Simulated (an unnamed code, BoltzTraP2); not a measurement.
## LiHF2: deformation potentials from strained cells

Aim: how do the band edges of LiHF2 move and split under small strains? The cell was relaxed beforehand at this level; its volume lies 4.2 % under that of the starting entry.

Main program and level: unnamed code; DFT LDA, scalar-relativistic, plane waves, PAW.

## 1. The structure

It takes space group R-3m (No. 166, trigonal). Conventional cell: a = 2.886 Å, b = 2.886 Å, c = 12.989 Å, α = 90.00°, β = 90.00°, γ = 120.00°. Nearest to Li lie 6 F at 1.96 Å. Nearest to H lie 2 F at 1.14 Å. Nearest to F lie 1 H at 1.14 Å and 3 Li at 1.96 Å. Farther neighbours and most contacts between anions are not listed.

Structure file:

```cif
data_structure
_symmetry_space_group_name_H-M 'P 1'
_symmetry_Int_Tables_number 1
_cell_length_a 4.6391
_cell_length_b 4.6391
_cell_length_c 4.6391
_cell_angle_alpha 36.240
_cell_angle_beta 36.240
_cell_angle_gamma 36.240
_cell_volume 31.22
loop_
_atom_site_label
_atom_site_type_symbol
_atom_site_fract_x
_atom_site_fract_y
_atom_site_fract_z
_atom_site_occupancy
Li1 Li 0.00000 0.00000 0.00000 1
H2 H 0.50000 0.50000 0.50000 1
F3 F 0.41251 0.41251 0.41251 1
F4 F 0.58749 0.58749 0.58749 1
```

## 2. Tight relaxation

The runs that follow take small differences, which need a base closer to rest than an ordinary relaxation gives.

Input file input.yaml:

```yaml
crystal:
  lattice:
    - [1.4427882707, 0.8329940312, 4.3296108738]
    - [-1.4427882707, 0.8329940312, 4.3296108738]
    - [0.0, -1.6659885581, 4.3296107784]
  atoms:
    - { symbol: Li, position: [1.0, 0.0, 0.0] }
    - { symbol: H, position: [0.5, 0.5, 0.5] }
    - { symbol: F, position: [0.4125119008, 0.4125119008, 0.4125119008] }
    - { symbol: F, position: [0.5874880992, 0.5874880992, 0.5874880992] }
kpoints:
  mp_grid: { grid: [9, 9, 9] }
hamiltonian:
  xc: lda
scf:
  occupations: { method: fixed }
output:
  forces: true
  stress: true
  eigenvalues: true
relax:
  adjacent_minimum: "off"
  f_tol: 0.001
  max_steps: 60
  cell: { stress_tol: 0.01 }
```

Launch:

```console
$ dft run input.yaml --threads 2 --pin off --max-ram 5120MiB --backend cpu --events-out ev --progress --plain --runs-dir out
```

Numbers of over 12 decimals in the logs are rounded to 6 here.

The log of the run:

```text
[...]
cell:  # Å, volume = 31.1994 Å³
    - [1.442271, 0.832695, 4.329748]
    - [-1.442271, 0.832695, 4.329748]
    - [0, -1.665391, 4.329748]
  atoms:
    - { symbol: Li, position: [1.0, 1.1102230246251565e-16, 5.551115123125783e-17] }
    - { symbol: H, position: [0.5, 0.5, 0.500000] }
    - { symbol: F, position: [0.412517, 0.412517, 0.412517] }
    - { symbol: F, position: [0.587483, 0.587483, 0.587483] }
[key lines of the parts left out:]
SCF converged after 5 iterations
Free energy (F): -1808.778755 eV
Fermi energy:    -0.798974 eV
P = ⅓ Tr σ = -0.0068 GPa (-0.068 kbar)
```

Run time: 4.2 s. Hardware: 2 threads of Arm Neoverse V2, shared host; peak memory 0.31 GiB; 8 s of CPU time.

Little changed from the start: no atom moved by 0.005 Å and no cell edge by 0.1 %.

This step gave:

* free energy: -1808.7788 eV
* pressure: -0.006803 GPa
* energy per atom: -452.1947 eV
* volume per atom: 7.800 Å³
* VBM k: 0.3333, 0.4444, 0.4444
* CBM k: 0, 0, 0
* gap on the ground-state mesh: 8.259 eV
* direct gap on the ground-state mesh: 8.479 eV

## 3. Effective masses

The curvature is taken from levels at small steps around each extremum, in 13 directions and at two step lengths.

Input file input.yaml:

```yaml
crystal:
  lattice:
    - [1.4422707293, 0.8326952286, 4.3297484137]
    - [-1.4422707293, 0.8326952286, 4.3297484137]
    - [0.0, -1.6653909529, 4.3297483183]
  atoms:
    - { symbol: Li, position: [1.0, 0.0, 0.0] }
    - { symbol: H, position: [0.5, 0.5, 0.5] }
    - { symbol: F, position: [0.4125168872, 0.4125168872, 0.4125168872] }
    - { symbol: F, position: [0.5874831128, 0.5874831128, 0.5874831128] }
kpoints:
  mp_grid: { grid: [9, 9, 9] }
hamiltonian:
  xc: lda
scf:
  occupations: { method: gaussian, width: 0.01 }
  n_extra_bands: 10
output:
  eigenvalues: true
  eigenstates:
    kpoints:
      - [0.0, 0.0, 0.0]
      - [0.001836356, -0.001836356, 0.0]
      - [0.00106022, 0.00106022, -0.002120442]
      - [0.005512807, 0.005512807, 0.005512807]
      - [0.002048189, -0.000548811, -0.001499379]
      - [0.000548811, -0.002048189, 0.001499379]
      - [0.005196643, 0.002599643, 0.003898143]
      - [-0.002599643, -0.005196643, -0.003898143]
      [... 98 more points cut here ...]
checkpoint:
  read: start.run
  write: ck
  compress: false
  write_wavefunctions: false
  write_every: 100000
```

The log of the run:

```text
[...]
Crystal: 4 atoms, lattice volume = 31.199 Å³
Basis set: ecut = 420 eV, 615 PW (Γ), FFT grids on a1−a3, a2−a3, a3
Bands: 19, of which v1, the nominal top of the filled ones, is band 9 counted from 1 (8 counted from 0)
Symmetry: 12 space group operations
[...]
k-points: 85 of 729
[...]
--- Band table (eV; the first three rows and the last of 85) ---
  k-point 0: bands = [... 5 lower, -1.1921, -1.1070, -1.0189, -1.0189, 7.4596, 12.1910, 16.4415, 17.9161, ... 6 higher]
  k-point 1: bands = [... 5 lower, -1.2563, -1.2523, -1.0629, -1.0461, 7.8453, 12.6151, 16.2941, 17.6690, ... 6 higher]
  k-point 2: bands = [... 5 lower, -1.6851, -1.3927, -1.1822, -1.1507, 8.7754, 13.6764, 15.6376, 17.3492, ... 6 higher]
  k-point 84: bands = [... 5 lower, -1.7054, -1.4708, -0.9562, -0.8292, 8.6930, 12.1266, 15.1613, 18.4738, ... 6 higher]
[key lines of the parts left out:]
SCF converged after 2 iterations
Free energy (F): -1808.778755 eV
Fermi energy:    3.330301 eV
```

The job ended after 2.1 s (2 threads; peak memory 0.29 GiB; 3.9 s of CPU time).

This step gave:

```yaml
gap: 8.255 eV
least_direct_gap_at_the_extrema: 8.479 eV
```

Principal masses from central differences at 0.008 and 0.03 1/Å; none where several bands meet, where no mass tensor could be fitted or where the gap at the point is too small for a parabola. Band extrema:

```
      band             point      k1      k2      k3  valleys in the zone  degeneracy  E - E_VBM (eV)  direct gap there (eV)  m1 (m_e)  m2 (m_e)  m3 (m_e)  DOS mass of one valley (m_e)  conductivity mass (m_e)  non-parabolicity (1/eV)
conduction                 Γ       0       0       0                    1           1           8.255                  8.479     0.752     0.753     0.807                         0.771                     0.77                        -
   valence  (0.38,0.44,0.44)  0.3769  0.4428  0.4428                    6           1               0                  9.209      1.89       3.8      39.1                          6.55                     3.67                        -
```

The refined gap is 8.255 eV, 3 meV under the value on the ground-state mesh, which misses an extremum.

## 4. Strained cell: uniform, +0.5 %

Uniform scaling of the cell gives the volume potentials and the stiffness against it.

The cell differs from the one that the last finished run ended in (a 4.639 → 4.662 Å, b 4.639 → 4.662 Å, c 4.639 → 4.662 Å).

Input file input.yaml:

```yaml
crystal:
  lattice:
    - [1.449482083, 0.8368587047, 4.3513971557]
    - [-1.449482083, 0.8368587047, 4.3513971557]
    - [0.0, -1.6737179077, 4.3513970599]
  atoms:
    - { symbol: Li, position: [1.0, 0.0, 0.0] }
    - { symbol: H, position: [0.5, 0.5, 0.5] }
    - { symbol: F, position: [0.4125168872, 0.4125168872, 0.4125168872] }
    - { symbol: F, position: [0.5874831128, 0.5874831128, 0.5874831128] }
kpoints:
  mp_grid: { grid: [9, 9, 9] }
hamiltonian:
  xc: lda
scf:
  occupations: { method: gaussian, width: 0.01 }
  n_extra_bands: 7
output:
  forces: true
  stress: true
  eigenvalues: true
  eigenstates:
    kpoints:
      - [0.0, 0.0, 0.0]
      - [-0.376890262, -0.442775543, -0.442775543]
      - [-0.442775543, -0.376890262, -0.442775543]
      - [-0.442775543, -0.442775543, -0.376890262]
  write_potential: true
  volumetric_format: npy
relax:
  adjacent_minimum: "off"
  f_tol: 0.002
  max_steps: 30
```

The log of the run:

```text
[...]
--- Relaxed structure (4 steps of the walk, 4 accepted, 0 SCFs on fresh bases) ---
  F+E_penalty+E_count = -1808.77738180 eV   max|allowed force component| = 1.220e-4 eV/Å
  atoms:
    - { symbol: Li, position: [1.000000, 0.0, 5.551115123125783e-17] }
    - { symbol: H, position: [0.500000, 0.500000, 0.500000] }
    - { symbol: F, position: [0.412760, 0.412760, 0.412760] }
    - { symbol: F, position: [0.587240, 0.587240, 0.587240] }
[key lines of the parts left out:]
SCF converged after 2 iterations
Free energy (F): -1808.777382 eV
Fermi energy:    3.175232 eV
P = ⅓ Tr σ = -1.0283 GPa (-10.283 kbar)
```

Elapsed: 4.9 s, on 2 threads; peak memory 0.3 GiB.

No atom moved by 0.005 Å in the relaxation.

From the run's Fermi level; bands 1 to 9 are filled. Levels at the listed points:

```
     k1       k2       k3  band 7 (eV)  band 8 (eV)  band 9 (eV)  band 10 (eV)  band 11 (eV)  band 12 (eV)
      0        0        0       -4.409       -4.304       -4.304         4.093         8.816         12.96
-0.3769  -0.4428  -0.4428       -4.721       -4.178       -4.089         5.064         8.487         11.86
-0.4428  -0.3769  -0.4428       -4.721       -4.178       -4.089         5.064         8.487         11.86
-0.4428  -0.4428  -0.3769       -4.721       -4.178       -4.089         5.064         8.487         11.86
```

The pressure is -1.03 GPa.

## 5. Strained cell: uniform, -0.5 %

The opposite sign, so that central differences cancel the even orders.

The cell differs from the one that the last finished run ended in (a 4.662 → 4.616 Å, b 4.662 → 4.616 Å, c 4.662 → 4.616 Å).

Changes to input.yaml since step 4:

```diff
@@ -2,5 +2,5 @@
   lattice:
-    - [1.449482083, 0.8368587047, 4.3513971557]
-    - [-1.449482083, 0.8368587047, 4.3513971557]
-    - [0.0, -1.6737179077, 4.3513970599]
+    - [1.4350593757, 0.8285317524, 4.3080996716]
+    - [-1.4350593757, 0.8285317524, 4.3080996716]
+    - [0.0, -1.6570639981, 4.3080995767]
   atoms:
```

The log of the run:

```text
[...]
Crystal: 4 atoms, lattice volume = 30.734 Å³
Basis set: ecut = 420 eV, 585 PW (Γ), FFT grids on a1−a2, a2, −a2+a3
Bands: 16, of which v1, the nominal top of the filled ones, is band 9 counted from 1 (8 counted from 0)
Symmetry: 12 space group operations
[...]
k-points: 85 of 729
[...]
--- Relaxed structure (4 steps of the walk, 4 accepted, 0 SCFs on fresh bases) ---
  F+E_penalty+E_count = -1808.77722053 eV   max|allowed force component| = 5.258e-5 eV/Å
  atoms:
    - { symbol: Li, position: [1.0, 0.0, 0.0] }
    - { symbol: H, position: [0.500000, 0.500000, 0.500000] }
    - { symbol: F, position: [0.412278, 0.412278, 0.412278] }
    - { symbol: F, position: [0.587722, 0.587722, 0.587722] }
[key lines of the parts left out:]
SCF converged after 2 iterations
Free energy (F): -1808.777221 eV
Fermi energy:    3.489075 eV
P = ⅓ Tr σ = 1.0977 GPa (10.977 kbar)
```

Wall time 4.6 s (2 threads); peak memory 0.31 GiB; 8.7 s of CPU time.

Hardly anything moved in the relaxation; the energy changed by under 0.2 meV an atom.

From the run's Fermi level; bands 1 to 9 are filled. Levels at the listed points:

```
     k1       k2       k3  band 7 (eV)  band 8 (eV)  band 9 (eV)  band 10 (eV)  band 11 (eV)  band 12 (eV)
      0        0        0       -4.466       -4.394       -4.394         4.166         8.905         13.27
-0.3769  -0.4428  -0.4428       -4.817       -4.256       -4.163         5.103         8.735         11.92
-0.4428  -0.3769  -0.4428       -4.817       -4.256       -4.163         5.103         8.735         11.92
-0.4428  -0.4428  -0.3769       -4.817       -4.256       -4.163         5.103         8.735         11.92
```

The pressure is 1.10 GPa.

## 6. Strained cell: along x, +0.5 %

A stretch along x gives the potentials and stresses for that axis.

Changes to input.yaml since step 5:

```diff
@@ -2,5 +2,5 @@
   lattice:
-    - [1.4350593757, 0.8285317524, 4.3080996716]
-    - [-1.4350593757, 0.8285317524, 4.3080996716]
-    - [0.0, -1.6570639981, 4.3080995767]
+    - [1.449482083, 0.8326952286, 4.3297484137]
+    - [-1.449482083, 0.8326952286, 4.3297484137]
+    - [0.0, -1.6653909529, 4.3297483183]
   atoms:
```

The log of the run:

```text
[...]
Crystal: 4 atoms, lattice volume = 31.355 Å³
Basis set: ecut = 420 eV, 623 PW (Γ), FFT grids on a1−a2, a2, −a2+a3
Bands: 16, of which v1, the nominal top of the filled ones, is band 9 counted from 1 (8 counted from 0)
Symmetry: 4 space group operations
[...]
k-points: 205 of 729
[...]
--- Relaxed structure (3 steps of the walk, 3 accepted, 0 SCFs on fresh bases) ---
  F+E_penalty+E_count = -1808.77857254 eV   max|allowed force component| = 6.997e-4 eV/Å
  atoms:
    - { symbol: Li, position: [1.0, -5.551115123125783e-17, 0.0] }
    - { symbol: H, position: [0.5, 0.5, 0.500000] }
    - { symbol: F, position: [0.412533, 0.412533, 0.412401] }
    - { symbol: F, position: [0.587467, 0.587467, 0.587599] }
[key lines of the parts left out:]
SCF converged after 4 iterations
Free energy (F): -1808.778573 eV
Fermi energy:    3.277831 eV
P = ⅓ Tr σ = -0.2612 GPa (-2.612 kbar)
```

Wall time 8.8 s (2 threads); peak memory 0.35 GiB; 17 s of CPU time.

No atom moved by 0.005 Å in the relaxation.

From the run's Fermi level; bands 1 to 9 are filled. Levels at the listed points:

```
     k1       k2       k3  band 7 (eV)  band 8 (eV)  band 9 (eV)  band 10 (eV)  band 11 (eV)  band 12 (eV)
      0        0        0       -4.419       -4.347       -4.335         4.116         8.846          13.1
-0.3769  -0.4428  -0.4428       -4.756        -4.21       -4.113         5.071         8.583         11.89
-0.4428  -0.3769  -0.4428       -4.756        -4.21       -4.113         5.071         8.583         11.89
-0.4428  -0.4428  -0.3769       -4.768       -4.201       -4.122         5.072         8.581         11.89
```

## 7. Strained cell: along x, -0.5 %

The same strain reversed: the difference of the two runs gives the linear term.

Changes to input.yaml since step 6:

```diff
@@ -2,4 +2,4 @@
   lattice:
-    - [1.449482083, 0.8326952286, 4.3297484137]
-    - [-1.449482083, 0.8326952286, 4.3297484137]
+    - [1.4350593757, 0.8326952286, 4.3297484137]
+    - [-1.4350593757, 0.8326952286, 4.3297484137]
     - [0.0, -1.6653909529, 4.3297483183]
```

The log of the run:

```text
[...]
Crystal: 4 atoms, lattice volume = 31.043 Å³
Basis set: ecut = 420 eV, 611 PW (Γ), FFT grids on a1−a2, a2, −a2+a3
Bands: 16, of which v1, the nominal top of the filled ones, is band 9 counted from 1 (8 counted from 0)
Symmetry: 4 space group operations
[...]
k-points: 205 of 729
[...]
--- Relaxed structure (3 steps of the walk, 3 accepted, 0 SCFs on fresh bases) ---
  F+E_penalty+E_count = -1808.77853691 eV   max|allowed force component| = 8.277e-4 eV/Å
  atoms:
    - { symbol: Li, position: [1.0, 0.0, 0.0] }
    - { symbol: H, position: [0.500000, 0.500000, 0.500000] }
    - { symbol: F, position: [0.412492, 0.412492, 0.412653] }
    - { symbol: F, position: [0.587508, 0.587508, 0.587347] }
[key lines of the parts left out:]
SCF converged after 4 iterations
Free energy (F): -1808.778537 eV
Fermi energy:    3.388116 eV
P = ⅓ Tr σ = 0.2566 GPa (2.566 kbar)
```

Wall time 8.2 s (2 threads); peak memory 0.35 GiB; 16 s of CPU time.

Hardly anything moved in the relaxation; the energy changed by under 0.2 meV an atom.

From the run's Fermi level; bands 1 to 9 are filled. Levels at the listed points:

```
     k1       k2       k3  band 7 (eV)  band 8 (eV)  band 9 (eV)  band 10 (eV)  band 11 (eV)  band 12 (eV)
      0        0        0        -4.46       -4.369       -4.356         4.137         8.871         13.12
-0.3769  -0.4428  -0.4428       -4.784       -4.229       -4.143         5.091         8.633         11.88
-0.4428  -0.3769  -0.4428       -4.784       -4.229       -4.143         5.091         8.633         11.88
-0.4428  -0.4428  -0.3769       -4.773       -4.238       -4.134          5.09         8.635         11.88
```

## 8. Strained cell: along z, +0.5 %

A stretch along z gives the potentials and stresses for that axis.

Changes to input.yaml since step 7:

```diff
@@ -2,5 +2,5 @@
   lattice:
-    - [1.4350593757, 0.8326952286, 4.3297484137]
-    - [-1.4350593757, 0.8326952286, 4.3297484137]
-    - [0.0, -1.6653909529, 4.3297483183]
+    - [1.4422707293, 0.8326952286, 4.3513971557]
+    - [-1.4422707293, 0.8326952286, 4.3513971557]
+    - [0.0, -1.6653909529, 4.3513970599]
   atoms:
```

The log of the run:

```text
[...]
Crystal: 4 atoms, lattice volume = 31.355 Å³
Basis set: ecut = 420 eV, 615 PW (Γ), FFT grids on a1−a2, a2, −a2+a3
Bands: 16, of which v1, the nominal top of the filled ones, is band 9 counted from 1 (8 counted from 0)
Symmetry: 12 space group operations
[...]
k-points: 85 of 729
[...]
--- Relaxed structure (4 steps of the walk, 4 accepted, 0 SCFs on fresh bases) ---
  F+E_penalty+E_count = -1808.77813745 eV   max|allowed force component| = 2.416e-4 eV/Å
  atoms:
    - { symbol: Li, position: [1.0, 1.1102230246251565e-16, 5.551115123125783e-17] }
    - { symbol: H, position: [0.500000, 0.500000, 0.5] }
    - { symbol: F, position: [0.412812, 0.412812, 0.412812] }
    - { symbol: F, position: [0.587188, 0.587188, 0.587188] }
[key lines of the parts left out:]
SCF converged after 3 iterations
Free energy (F): -1808.778137 eV
Fermi energy:    3.282290 eV
P = ⅓ Tr σ = -0.5427 GPa (-5.427 kbar)
```

It took 5 s on 2 threads; peak memory 0.3 GiB.

From the run's Fermi level; bands 1 to 9 are filled. Levels at the listed points:

```
     k1       k2       k3  band 7 (eV)  band 8 (eV)  band 9 (eV)  band 10 (eV)  band 11 (eV)  band 12 (eV)
      0        0        0       -4.447       -4.324       -4.324         4.115         8.843         12.98
-0.3769  -0.4428  -0.4428       -4.739       -4.202       -4.111         5.085          8.54         11.85
-0.4428  -0.3769  -0.4428       -4.739       -4.202       -4.111         5.085          8.54         11.85
-0.4428  -0.4428  -0.3769       -4.739       -4.202       -4.111         5.085          8.54         11.85
```

(Continued in part 2 of 2.)

[Launcher and loader lines and one remark on files are left out of these logs.]

[Logs are printed without paths, hosts, clocks, repeated set-up lines and the standing remarks that a program may print on its own settings, such as how far it seeks lower states.]

[Hosts, paths, dates, database ids (printed as entryN), source tags and the programs' standing remarks are cut or masked in the printed files.]
